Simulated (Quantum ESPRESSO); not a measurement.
## Fixed-spin-moment curve of CrB2

How stiff is the total moment of CrB2, and does E(M) have further minima?

Method: revPBE; plane waves with GBRV 1.5 PBEsol potentials, no spin-orbit coupling, in Quantum ESPRESSO 7.5.

Most raw output is cut from this account.

### 1. Set-up

The structure is hexagonal, space group P6/mmm (No. 191). The conventional cell has a = 2.970 Å, b = 2.970 Å, c = 3.070 Å, α = 90.00°, β = 90.00°, γ = 120.00°. Cr has 12 B at 2.30 Å nearest. Nearest to B lie 3 B at 1.71 Å and 6 Cr at 2.30 Å. Farther neighbours are not listed.

Structure file:

```cif
data_structure
_symmetry_space_group_name_H-M 'P6/mmm'
_symmetry_Int_Tables_number 191
_cell_length_a 2.9700
_cell_length_b 2.9700
_cell_length_c 3.0700
_cell_angle_alpha 90.000
_cell_angle_beta 90.000
_cell_angle_gamma 120.000
_cell_volume 23.45
loop_
_atom_site_label
_atom_site_type_symbol
_atom_site_symmetry_multiplicity
_atom_site_Wyckoff_symbol
_atom_site_fract_x
_atom_site_fract_y
_atom_site_fract_z
_atom_site_occupancy
Cr1 Cr 1 a 0.00000 0.00000 0.00000 1
B1 B 2 d 0.33333 0.66667 0.50000 1
```

The cell comes from the Crystallography Open Database.

### 2. No moment imposed

pw.in reads:

```
&CONTROL
  calculation = 'scf'
  prefix = 'pwscf'
  outdir = './tmp'
  pseudo_dir = './pseudo'
  disk_io = 'nowf'
/
&SYSTEM
  ibrav = 0
  celldm(1) = 8
  nat = 3
  ntyp = 2
  ecutwfc = 40
  ecutrho = 280
  nbnd = 18
  input_dft = 'revpbe'
  occupations = 'smearing'
  smearing = 'fd'
  degauss = 0.00999582
  nspin = 2
  starting_magnetization(1) = 0.1786
  starting_magnetization(2) = 0
/
&ELECTRONS
  conv_thr = 6d-09
  electron_maxstep = 150
  mixing_beta = 0.3
  diagonalization = 'cg'
/
ATOMIC_SPECIES
Cr     51.9961 cr_pbesol_v1.5.uspp.F.UPF
B      10.8100 b_pbesol_v1.4.uspp.F.UPF
CELL_PARAMETERS alat
   0.7015608237673    0.0000000000000    0.0000000000000
  -0.3507804118837    0.6075694956730    0.0000000000000
   0.0000000000000    0.0000000000000    0.7251824003251
ATOMIC_POSITIONS crystal
Cr      0.0000000000    0.0000000000    0.0000000000
B       0.3333333333    0.6666666667    0.5000000000
B       0.6666666667    0.3333333333    0.5000000000
K_POINTS automatic
10 10 10 0 0 0
```

Command:

```bash
> OMP_NUM_THREADS=1 mpirun -n 2 pw.x -nk 2 -in pw.in > pw.out
```

The job ended after 21 s (2 MPI ranks of Intel Xeon Platinum 8375C at 2.90GHz (Ice Lake), shared host; peak memory 0.19 GiB).

Spin moment in the atom's sphere by atom:

| atom | spin moment in the atom's sphere (μB) |
| --- | --- |
| Cr1 | 1.26 |
| B2 | -0.02 |
| B3 | -0.02 |

This step gave:

```
smearing term TS       : 0.1221 eV
magnetization          : 1.324 μB
absolute magnetization : 1.435 μB
final state            : ferromagnetic
```

### 3. Moment fixed at 0 μB

The two spin channels are filled to separate Fermi energies, so that the total moment meets the target. Half of the up one less the down one is the slope dE/dM.

pw.in, as its differences from that of step 2:

```diff
@@ -20,4 +20,5 @@
   nspin = 2
-  starting_magnetization(1) = 0.1786
+  starting_magnetization(1) = 0.0089
   starting_magnetization(2) = 0
+  tot_magnetization = 0
 /
```

Elapsed: 20 s, on 2 MPI ranks; peak memory 0.19 GiB; 39 s of CPU time.

Numbers from this step:

- magnetization: 0 μB
- absolute magnetization: 0 μB
- half the difference of the two Fermi energies: 0.1 meV
- largest moment: 0 μB

### 4. Moment fixed at 0.24 μB

pw.in, as its differences from that of step 3:

```diff
@@ -20,5 +20,5 @@
   nspin = 2
-  starting_magnetization(1) = 0.0089
+  starting_magnetization(1) = 0.0171
   starting_magnetization(2) = 0
-  tot_magnetization = 0
+  tot_magnetization = 0.24
 /
```

Run time: 21 s. Hardware: 2 MPI ranks; peak memory 0.19 GiB.

Spin moment in the atom's sphere by atom:

| atom | spin moment in the atom's sphere (μB) |
| --- | --- |
| Cr1 | 0.228 |
| B2 | -0.002 |
| B3 | -0.002 |

This step gave:

* magnetization: 0.24 μB
* absolute magnetization: 0.256 μB
* half the difference of the two Fermi energies: -67.7 meV

### 5. Moment fixed at 0.481 μB

pw.in, as its differences from that of step 4:

```diff
@@ -20,5 +20,5 @@
   nspin = 2
-  starting_magnetization(1) = 0.0171
+  starting_magnetization(1) = 0.0344
   starting_magnetization(2) = 0
-  tot_magnetization = 0.24
+  tot_magnetization = 0.481
 /
```

Run time: 22 s. Hardware: 2 MPI ranks; peak memory 0.19 GiB; 43 s of CPU time.

Numbers from this step:

- magnetization: 0.481 μB
- absolute magnetization: 0.512 μB
- half the difference of the two Fermi energies: -84.7 meV
- largest moment: 0.4568 μB

### 6. The curve

The runs not shown differ in the target, the start and the number of states alone. The point at 1.32 μB is the free run, entered with slope zero.

The energy over the lowest by total spin moment:

| total spin moment (μB a cell) | energy over the lowest (meV a cell) |
| --- | --- |
| 0.000 | 72.2 |
| 0.240 | 63.1 |
| 0.481 | 43.8 |
| 0.721 | 24.8 |
| 0.962 | 10.0 |
| 1.202 | 1.29 |
| 1.324 | 0 |
| 1.443 | 1.36 |
| 1.683 | 14.1 |
| 1.924 | 49.9 |

dE/dM against total spin moment:

| total spin moment (μB a cell) | dE/dM (meV/μB) |
| --- | --- |
| 0.000 | 0.0801 |
| 0.240 | -67.7 |
| 0.481 | -84.7 |
| 0.721 | -71.6 |
| 0.962 | -50.1 |
| 1.202 | -20.6 |
| 1.324 | 0 |
| 1.443 | 23.5 |
| 1.683 | 88.9 |
| 1.924 | 226 |

The largest site moment by total spin moment:

| total spin moment (μB a cell) | largest site moment (μB) |
| --- | --- |
| 0.000 | 2.1e-5 |
| 0.240 | 0.228 |
| 0.481 | 0.457 |
| 0.721 | 0.686 |
| 0.962 | 0.918 |
| 1.202 | 1.15 |
| 1.324 | 1.26 |
| 1.443 | 1.38 |
| 1.683 | 1.60 |
| 1.924 | 1.81 |

### 7. What came out

| Property | Result |
| --- | --- |
| moment of the free run | 1.32 μB a cell |
| energy at zero total moment | 72.2 meV a cell over the lowest |
| ΔE/ΔM² from the lowest point to 1.68 and to 0.96 μB | 109 and 77 meV/μB² |

In words: At zero total moment the site moments vanish, so the 72 meV a cell is the energy of forming them. The points show one minimum alone. The cell holds one seeded atom, so opposed orders, which may lie lower, cannot form in it. The pseudopotentials were made with another functional, an inconsistency that can move energies. Energies are free energies at an electronic temperature of 1580 K, which lowers moments and differences where the moments are itinerant.

[Logs and program files are shortened in this print: banners, set-up blocks, solver, clock and traceback lines can be left out without a mark of their own.]

[Logs are printed without paths, hosts, clocks, repeated set-up lines and the standing remarks that a program may print on its own settings, such as how far it seeks lower states.]

[Hosts, paths, dates, database ids (printed as entryN), source tags and the programs' standing remarks are cut or masked in the printed files.]

[Where a cell is said to come from a database of computed structures, the database is the Materials Project.]
